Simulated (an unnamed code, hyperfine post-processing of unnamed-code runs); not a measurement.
# LiMnPO4: paramagnetic NMR shifts, part 2 of 2

Aim: the shifts that the unpaired electrons of Mn give to the NMR lines of 7Li, 31P and 17O in LiMnPO4 at 320 K.

DFT, r2SCAN, plane-wave PAW, default files, collinear spin, scalar-relativistic.

So far. Step 2 (All moments parallel): Spin density in the bc plane at fractional x = 0.239, with atoms of Mn and P and O and Li within 0.2 Å of it.

### 3. One ion reversed at a time

Above the ordering point the moments are not free: their couplings set the Weiss constant, which scales every shift. Reversing one ion measures these couplings, and shows at once how much of each shift that ion sends.

File input.yaml:

```yaml
crystal:
  lattice:
    - [5.696573, 0.0, 0.0]
    - [1.632773, 6.119332, 0.0]
    - [0.896558, 1.971034, 9.065685]
  atoms:
    - { symbol: Mn, position: [0.2644983785, 0.665834991, 0.0868984396], spin: -4.2 }
    - { symbol: Mn, position: [0.8485904884, 0.4293136923, 0.3040319877], spin: 4.1 }
    - { symbol: Mn, position: [0.1514095116, 0.5706863077, 0.6959680123], spin: 4.1 }
    - { symbol: Mn, position: [0.7355016215, 0.334165009, 0.9131015604], spin: 4.2 }
    - { symbol: P, position: [0.7961236882, 0.809166131, 0.9464620366] }
    - { symbol: P, position: [0.6723451987, 0.6834657188, 0.5750378401] }
    - { symbol: P, position: [0.3276548013, 0.3165342812, 0.4249621599] }
    - { symbol: P, position: [0.2038763118, 0.190833869, 0.0535379634] }
    - { symbol: O, position: [0.4137087401, 0.7733626705, 0.6371327265] }
    - { symbol: O, position: [0.2123178539, 0.5562466632, 0.3357719007] }
    - { symbol: O, position: [0.5862912599, 0.2266373295, 0.3628672735] }
    - { symbol: O, position: [0.6511900539, 0.683909485, 0.4098290735] }
    - { symbol: O, position: [0.3488099461, 0.316090515, 0.5901709265] }
    - { symbol: O, position: [0.1517960657, 0.1737930168, 0.410475467] }
    - { symbol: O, position: [0.7876821461, 0.4437533368, 0.6642280993] }
    - { symbol: O, position: [0.8482039343, 0.8262069832, 0.589524533] }
    - { symbol: O, position: [0.6927923337, 0.0443301248, 0.8513044468] }
    - { symbol: O, position: [0.152166544, 0.1846041487, 0.8951887124] }
    - { symbol: O, position: [0.3903905012, 0.3306314604, 0.0541400517] }
    - { symbol: O, position: [0.6096094988, 0.6693685396, 0.9458599483] }
    - { symbol: O, position: [0.3072076663, 0.9556698752, 0.1486955532] }
    - { symbol: O, position: [0.847833456, 0.8153958513, 0.1048112876] }
    - { symbol: O, position: [0.9513638454, 0.300920964, 0.1164971193] }
    - { symbol: O, position: [0.0486361546, 0.699079036, 0.8835028807] }
    - { symbol: Li, position: [0.638155161, 0.9768529529, 0.2430894107] }
    - { symbol: Li, position: [0.2393792625, 0.8572016748, 0.3752466311] }
    - { symbol: Li, position: [0.7606207375, 0.1427983252, 0.6247533689] }
    - { symbol: Li, position: [0.361844839, 0.0231470471, 0.7569105893] }
magnetization:
  spin_polarized: true
kpoints:
  mp_grid: { grid: [4, 4, 3] }
scf:
  lower_state_search: "off"
  occupations: { method: fermi_dirac, width: 0.02 }
hamiltonian:
  xc: r2scan
output:
  efg:
    contact_densities: true
    quadrupole_moments_barn: { Mn: 0.33, O: -0.02558, Li: -0.0401 }
  forces: false
```

On the command line:

```
> dft run input.yaml --threads 4 --pin off --max-ram 16384MiB --backend cpu --events-out ev --progress --plain --runs-dir out
```

The log of the run:

```text
[a pick of lines, long numbers rounded; other set-up, energy and force rows are left out]
[...]
atom   1  Mn V_zz =    -5.498110   η = 0.4095   by run symmetry: allowed   C_q = -43.8714 MHz
[...]
atom   2  Mn V_zz =    -6.368353   η = 0.5710   by run symmetry: allowed   C_q = -50.8154 MHz
[...]
atom   3  Mn V_zz =    -6.356189   η = 0.5729   by run symmetry: allowed   C_q = -50.7184 MHz
[...]
atom   4  Mn V_zz =    -5.470861   η = 0.4057   by run symmetry: allowed   C_q = -43.6540 MHz
[...]
atom   5  P  V_zz =    -0.847691   η = 0.7044   by run symmetry: allowed
[...]
atom   6  P  V_zz =    -1.045154   η = 0.6638   by run symmetry: allowed
[...]
atom   7  P  V_zz =    -1.043741   η = 0.6598   by run symmetry: allowed
[...]
atom   8  P  V_zz =    -0.842549   η = 0.6813   by run symmetry: allowed
[...]
atom   9  O  V_zz =    +8.562804   η = 0.4300   by run symmetry: allowed   C_q = -5.2963 MHz
[...]
atom  14  O  V_zz =    +8.161761   η = 0.4520   by run symmetry: allowed   C_q = -5.0482 MHz
[...]
atom  15  O  V_zz =    +8.174711   η = 0.1893   by run symmetry: allowed   C_q = -5.0562 MHz
[...]
atom  16  O  V_zz =    +8.162139   η = 0.4538   by run symmetry: allowed   C_q = -5.0485 MHz
[...]
atom  21  O  V_zz =    +8.628297   η = 0.4134   by run symmetry: allowed   C_q = -5.3368 MHz
[...]
atom  22  O  V_zz =    +7.918784   η = 0.1056   by run symmetry: allowed   C_q = -4.8979 MHz
[...]
atom  23  O  V_zz =    +8.449351   η = 0.5453   by run symmetry: allowed   C_q = -5.2261 MHz
[...]
atom  24  O  V_zz =    +8.390354   η = 0.5572   by run symmetry: allowed   C_q = -5.1896 MHz
[...]
atom  25  Li V_zz =    -0.212841   η = 0.4538   by run symmetry: allowed   C_q = +0.2064 MHz
[...]
atom  26  Li V_zz =    -0.242528   η = 0.5946   by run symmetry: allowed   C_q = +0.2352 MHz
[...]
atom  27  Li V_zz =    -0.242355   η = 0.5946   by run symmetry: allowed   C_q = +0.2350 MHz
[...]
atom  28  Li V_zz =    -0.212688   η = 0.4550   by run symmetry: allowed   C_q = +0.2062 MHz
[...]
```

Run time: 3.4 min. Hardware: 4 threads of Arm Neoverse V2, shared host; peak memory 3.1 GiB.

The parallel state has -28595.6200 eV at zero smearing. Each flip reverses one ion with all its periodic images. It gives an energy and, by half the change of the contact field, the share of that set of ions in each shift at 320 K (ppm; atoms of one site can get unlike shares):

| atom reversed | energy (eV) | change (meV) | Li(1) | Li(2) | P(1) | P(2) | O(1) | O(2) | O(3) |
| --- | --- | --- | --- | --- | --- | --- | --- | --- | --- |
| Mn1 | -28595.6446 | -24.6 | -2.5 / 104 | 7.4 / 40 | 3020 / 5710 | 9.1 / 1970 | -50 / 11 | 79 / 17400 | 16 / 682 |
| Mn2 | -28595.6461 | -26.1 | 35 / 48 | -10 / 110 | 116 / 4000 | 3640 / 4870 | 747 / 20900 | 376 / 10900 | 373 / 13100 |

In mean-field theory Θ = ΔE (S + 1) / (6 S k_B), as a plain mean over the flips, not weighted by how often each ion occurs: Θ = -69 K. Couplings between an ion and its own images are missing, but in this cell they lie beyond the nearest magnetic neighbours. Θ = 0 is used for the shifts.

### 4. Other levels of theory

Spin transfer to the ligands hangs on how far the functional delocalises the open shell, so other levels show how much the fields depend on it.

Contact fields (T) with all moments parallel; times on 4 threads of Arm Neoverse V2, shared host. Each level takes the cutoff that its files ask for.

| level | moment (μB) | time | Li(1) | Li(2) | P(1) | P(2) | O(1) | O(2) |
| --- | --- | --- | --- | --- | --- | --- | --- | --- |
| r2SCAN | 20.00 | 2.3 min | 0.0377 | 0.0300 | 2.62 | 2.14 | 4.42 | 5.87 |
| PBEsol +U Mn 3 eV | 20.00 | 63 s | 0.0443 | 0.0412 | 2.50 | 2.04 | 3.23 | 4.51 |
| LDA +U Mn 3.9 eV | 20.00 | 56 s | 0.0398 | 0.0332 | 2.19 | 1.80 | 2.87 | 4.00 |

### 5. Scaling to the paramagnet

The shift is δ = B · g μB (S + 1) / (3 k_B (T − Θ)) with g = 2; at 320 K and Θ = 0 K one tesla gives 4898 ppm. The anisotropy is a sum over point dipoles on the Mn ions, scaled alike; on atoms bound to Mn, spin in their own p shell adds an anisotropy that this leaves out.

| site | nucleus | δ_iso (ppm) | with the calculated Θ | reduced anisotropy (ppm) | asymmetry |
| --- | --- | --- | --- | --- | --- |
| Li(1) | 7Li | 184 | 152 | 1680 | 0.14 |
| Li(2) | 7Li | 147 | 121 | -1320 | 0.67 |
| P(1) | 31P | 12800 | 10600 | -1610 | 0.50 |
| P(2) | 31P | 10500 | 8630 | -1680 | 0.22 |
| O(1) | 17O | 21600 | 17800 | 3600 | 0.25 |
| O(2) | 17O | 28800 | 23700 | -4030 | 0.57 |
| O(3) | 17O | 14200 | 11700 | 4180 | 0.15 |
| O(4) | 17O | 18500 | 15200 | 3870 | 0.07 |
| O(5) | 17O | 17500 | 14400 | 4960 | 0.22 |
| O(6) | 17O | 23100 | 19100 | -3140 | 0.52 |
| O(7) | 17O | 35100 | 28900 | -3740 | 0.80 |
| O(8) | 17O | 32900 | 27100 | 5530 | 0.29 |

The reduced anisotropy is δ_zz − δ_iso, with zz the principal value farthest from δ_iso. The Weiss constant adds its own doubt: exchange couplings from semilocal functionals can miss even their sign, and a Θ lower by 100 K would lower every shift by 24 %.

7Li MAS at 4.7 T (77.8 MHz), 60 kHz, 320 K; contact and dipolar shift alone, no orbital or quadrupolar part; lines under 1.5 % of the strongest are left out. Lines of the NMR spectrum (strongest = 100):

| position (ppm) | label | intensity |
| --- | --- | --- |
| -1396.1 | Li(2) -2 | 6.9 |
| -1358.5 | Li(1) -2 | 4.1 |
| -624.7 | Li(2) -1 | 23 |
| -587.0 | Li(1) -1 | 43 |
| 146.7 | Li(2) centre | 100 |
| 184.4 | Li(1) centre | 82 |
| 918.2 | Li(2) +1 | 30 |
| 955.9 | Li(1) +1 | 22 |
| 1689.6 | Li(2) +2 | 4.1 |
| 1727.3 | Li(1) +2 | 12 |
| 2498.7 | Li(1) +3 | 1.7 |

31P MAS at 4.7 T (81.1 MHz), 60 kHz, 320 K; contact and dipolar shift alone, no orbital or quadrupolar part; lines under 1.5 % of the strongest are left out. NMR lines, with heights relative to the strongest:

| position (ppm) | label | intensity |
| --- | --- | --- |
| 8259.7 | P(2) -3 | 2.6 |
| 8999.7 | P(2) -2 | 17 |
| 9739.7 | P(2) -1 | 29 |
| 10479.7 | P(2) centre | 98 |
| 10620.3 | P(1) -3 | 2.4 |
| 11219.7 | P(2) +1 | 57 |
| 11360.3 | P(1) -2 | 15 |
| 11959.7 | P(2) +2 | 6.3 |
| 12100.3 | P(1) -1 | 33 |
| 12840.3 | P(1) centre | 100 |
| 13580.3 | P(1) +1 | 53 |
| 14320.3 | P(1) +2 | 7.3 |

### 6. Summary of results

```
spin of Mn                                   : 2.50
Weiss constant, mean field (rough, not used) : -69 K
7Li contact shift at 320 K, Θ = 0 K          : 184, 147 ppm
31P contact shift at 320 K, Θ = 0 K          : 12800, 10500 ppm
17O contact shift at 320 K, Θ = 0 K          : 21600, 28800, 14200, 18500, 17500, 23100, 35100, 32900 ppm
```

**Reading.** At 320 K the Mn moments shift 7Li on Li(1) by 184 ppm, 7Li on Li(2) by 147 ppm, 31P on P(1) by 12800 ppm, 31P on P(2) by 10500 ppm, 17O on O(1) by 21600 ppm and 17O on O(2) by 28800 ppm, scaled with a pure Curie law. No measured Weiss constant is at hand, and the one from single flips is too rough to scale with, so the shifts are given for a pure Curie law; each 30 K of Θ would move them by about 9 %. The calculated Θ of -69 K would multiply them by 0.82. Over the levels shown that keep the moment, the field at Li(1) runs from 0.0377 T (r2SCAN) to 0.0443 T (PBEsol +U Mn 3 eV). 1 further run of this session (trial settings, or flips that did not finish) is not shown. All this holds only well above the ordering temperature and the strongest exchange, neither of which is computed. The orbital (chemical) shift and the pseudocontact shift from g anisotropy are not included. For anions bound to the magnetic ion the point-dipole anisotropy lacks the spin in their own p orbitals, and their lines are broad and relax fast. The dipole sum is for a spherical crystallite; bulk susceptibility, which broadens real lines, and quadrupolar couplings are left out.

[Logs are printed without paths, hosts, clocks, repeated set-up lines and the standing remarks that a program may print on its own settings, such as how far it seeks lower states.]

[Hosts, paths, dates, database ids (printed as entryN), source tags and the programs' standing remarks are cut or masked in the printed files.]
